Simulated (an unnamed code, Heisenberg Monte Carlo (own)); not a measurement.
# NiHO2: checking a spin model with pencil and paper

Given the computed couplings of NiHO2, work out by hand what they imply, and check the program's own numbers.

Calculated with the unnamed code; PBEsol with U = 6 eV on Ni d; plane-wave spin-polarised DFT, collinear, default PAW files, exchange couplings from one run's states.

In doubt: couplings from runs with rigid moments are approximate, which bears on exchange couplings and what follows from them.

### Step 1. Starting point

Symmetry: P3m1, No. 156, trigonal system. The conventional cell has a = 2.979 Å, b = 2.979 Å, c = 4.579 Å, α = 90.00°, β = 90.00°, γ = 120.00°. Nearest to Ni lie 6 O at 1.99 to 2.00 Å. Nearest to H lie 1 O at 0.98 Å. Nearest to O lie 3 Ni at 1.99 Å. Nearest to O lie 1 H at 0.98 Å and 3 Ni at 2.00 Å. Farther neighbours and most contacts between anions are not listed.

### Step 2. Given

File input.yaml:

```yaml
crystal:
  lattice:
    - [2.9785592401, 0.0, 0.0]
    - [-1.4892796201, 2.5795079686, 0.0]
    - [0.0, 0.0, 4.5792495831]
  atoms:
    - { symbol: Ni, position: [0.33333333, 0.66666667, 0.007101], spin: 1.4 }
    - { symbol: H, position: [0.66666667, 0.33333333, 0.443563] }
    - { symbol: O, position: [0.0, 0.0, 0.790532] }
    - { symbol: O, position: [0.66666667, 0.33333333, 0.228834] }
magnetization:
  spin_polarized: true
kpoints:
  mp_grid: { grid: [12, 12, 8] }
  band_path:
    path:
      - [0.0, 0.0, 0.0]
      - [0.5, 0.0, 0.0]
      - [0.3333333333, 0.3333333333, 0.0]
      - [0.0, 0.0, 0.0]
      - [0.0, 0.0, 0.5]
      - [0.5, 0.0, 0.5]
      - [0.3333333333, 0.3333333333, 0.5]
    npoints: 11
hamiltonian:
  xc: pbesol
  hubbard:
    sites: [{ species: Ni, l: d, u_eff: 6.0, starting_ns: occupation_matrices }]
scf:
  occupations: { method: fermi_dirac, width: 0.1 }
  lower_state_search: "off"
output:
  write_bands: true
  eigenstates:
    nscf_kmesh: { grid: [12, 12, 8] }
    top_band: c24
    exchange_couplings: { magnetic: [{ species: Ni }] }
checkpoint:
  read: ground.run
```

Started as:

```console
> dft run input.yaml --threads 2 --pin off --max-ram 5120MiB --backend cpu --events-out ev --progress --plain --runs-dir out
```

Numbers of over 12 decimals in the logs are rounded to 6 here.

What it wrote:

```text
[...]
k-point 0 ↑: bands = [... 12 lower, 5.6449, 5.6449, 5.9769, 7.4808, 7.4808, 11.4876, 15.4270, 19.1631, ... 1 higher]
  k-point 1 ↑: bands = [... 12 lower, 5.6320, 5.6320, 5.8404, 7.4959, 7.4959, 11.7506, 15.4383, 18.9667, ... 1 higher]
  k-point 2 ↑: bands = [... 12 lower, 5.5438, 5.6010, 5.6010, 7.5312, 7.5312, 12.4257, 15.3899, 18.5353, ... 1 higher]
  k-point 130 ↓: bands = [... 12 lower, 4.2779, 4.4694, 5.1965, 10.1499, 10.2100, 16.4076, 17.7492, 18.8871, ... 1 higher]
Occupation matrices written to <dir>
[key lines of the parts left out:]
SCF converged after 16 iterations
Magnetization: 1.0000 μB (16.0000 up, 15.0000 down)
Free energy (F): -6938.248015 eV
Fermi energy:    6.847880 eV
```

Elapsed: 6.2 min, on 2 threads of Arm Neoverse V1, shared host; peak memory 1.2 GiB; 12 min of CPU time.

This run about the ferromagnetic state, at constrained moments, gave the couplings below. The convention is E = −Σ J_ij e_i·e_j over ordered pairs of unit vectors, so every pair counts twice and J > 0 favours parallel moments. The Ni atoms that carry the moments see the same couplings, so one of them stands for all; s is +1 for neighbours whose moment is parallel in this state and −1 for opposed ones.

```csv
distance (Å),neighbours z,s,J (meV)
2.98,6,+1,8.07
4.58,2,+1,0.131
5.16,6,+1,0.03
5.46,12,+1,0.332
5.96,6,+1,2.29
6.90,6,+1,-0.0159
6.90,6,+1,0.806
```

Shells beyond 6.90 Å are left out: from this cut on the running sum stays, over the next shells, within 2.5 % of the sum out to 11.7 Å, so closeness to the program's value is partly built in; the exercise shows the formula.

### Step 3. Mean-field temperature

In mean field each spin sees h = 2 J₀ m along its own direction, with J₀ = Σ z s J (the 2 comes from counting each pair twice). For classical unit spins m = coth x − 1/x with x = h/k_BT, which is x/3 for small x, so order sets in at k_BT = 2 J₀/3.

| distance (Å) | z × s × J | term (meV) | running J₀ (meV) | 2 J₀/3k_B (K) |
| --- | --- | --- | --- | --- |
| 2.98 | 6 × (+1) × (8.07) | 48.4 | 48.4 | 375 |
| 4.58 | 2 × (+1) × (0.131) | 0.262 | 48.7 | 377 |
| 5.16 | 6 × (+1) × (0.03) | 0.18 | 48.9 | 378 |
| 5.46 | 12 × (+1) × (0.332) | 3.98 | 52.8 | 409 |
| 5.96 | 6 × (+1) × (2.29) | 13.7 | 66.6 | 515 |
| 6.90 | 6 × (+1) × (-0.0159) | -0.0954 | 66.5 | 514 |
| 6.90 | 6 × (+1) × (0.806) | 4.84 | 71.3 | 552 |

With k_B = 0.08617 meV/K: T = 2 × 71.33 / (3 × 0.08617) = 552 K. The program, summing all shells, gives 553 K.

### Step 4. A magnon energy

A small precession e_i ∝ exp(iq·R_i) about the ferromagnet obeys ħω(q) = (2g/μ)[J(0) − J(q)], without damping, with g = 2, μ = 0.9995 the moment in Bohr magnetons that a rotation carries, and J(q) = Σ J cos(q·R). At the point H, q = (0.333, 0.333, 0.500) in fractions of the reciprocal vectors:

| distance (Å) | z | Σ cos(q·R) | (z − Σ cos) × J (meV) |
| --- | --- | --- | --- |
| 2.98 | 6 | -3.00 | 72.6 |
| 4.58 | 2 | -2.00 | 0.524 |
| 5.16 | 6 | 6.00 | 2.4e-8 |
| 5.46 | 12 | 6.00 | 1.99 |
| 5.96 | 6 | -3.00 | 20.6 |
| 6.90 | 6 | -6.00 | -0.191 |
| 6.90 | 6 | -6.00 | 9.67 |

The sum is 105 meV, so ħω = 4 × 105.2 / 0.9995 = 421 meV. The program's branch has 421 meV there.

### Step 5. Spin-wave stiffness

For small q, 1 − cos(q·R) ≈ (q·R)²/2, and the mean over directions gives q²R²/6. So ħω = D q² with D = (4/μ) Σ z J R²/6 = 848 meV Å² from the listed shells; the program's fit gives 847 meV Å². The two agree.

### Step 6. A check against total energies

The energy of a collinear order is −Σ z s J a spin, with the signs s of that order. Summed by program over every pair out to 11.7 Å, against the free energies of self-consistent runs at a smearing of 0.1 eV (meV a magnetic atom, above «ferro +»; q in fractions of the reciprocal vectors of the smallest cell):

| typed order | from the couplings | self-consistent | largest moment (μB) |
| --- | --- | --- | --- |
| antiferro q=(0,0,1/2) +− | 17.8 | 19.2 | 1.35 |
| antiferro q=(0,1/2,1/2) +− | 71.5 | 93.2 | 1.35 |
| antiferro q=(0,1/2,0) +− | 76.7 | 97.7 | 1.35 |

### Step 7. Summary of results

```yaml
j0_from_the_table: 71.3 meV
mean_field_temperature_by_hand: 552 K
mean_field_temperature_of_the_program: 553 K
magnon_at_h_by_hand_and_by_the_program: 421 and 421 meV
spin_wave_stiffness_by_hand_and_by_the_program: 848 and 847 meV Å²
```

**Reading.** The table gives J₀ = 71.3 meV and a mean-field temperature of 552 K, 0.22 % from the program's value. Summed by distance, the neighbours at 2.98 Å support the order most, with 48.4 meV. The couplings miss the energies of the other orders by up to 23 %; leaving out the last 1 Å of pairs moves the sums by up to 0.0964 meV. Fluctuations lower the estimate: 421 K by Tyablikov, 415 K by Monte Carlo (own code), smoothed heat-capacity peak and 451 K by its susceptibility peak, against 553 K in mean field.

To bear in mind: In sibling runs with other settings (the Hubbard U and the kind of rotation; 1 of 6 at rigid moments) the mean-field temperature, where this order stays the lowest by its couplings, runs from 333 to 665 K; it is not, or not firmly, in 1 (U = 0). This exercise is set only for crystals whose listed pairs give the program's mean-field value within 4 %, so that agreement is no test of the method. Temperatures are for classical spins of fixed length. The cell is a computed entry of a database, at its computed volume; whether it is the phase that this substance takes at low temperature was not checked, so the results belong to this structure alone. The program's own search for lower states was off in the run that this rests on. This state has no gap, for one spin at least. Whether the real crystal is a metal was not checked: correlation or a distortion that this level or cell lacks can open a gap in such compounds, and a U can create order in a metal.

[Logs and program files are shortened in this print: banners, set-up blocks, solver, clock and traceback lines can be left out without a mark of their own.]

[Logs are printed without paths, hosts, clocks, repeated set-up lines and the standing remarks that a program may print on its own settings, such as how far it seeks lower states.]

[Hosts, paths, dates, database ids (printed as entryN), source tags and the programs' standing remarks are cut or masked in the printed files.]

[Where a cell is said to come from a database of computed structures, the database is the Materials Project.]
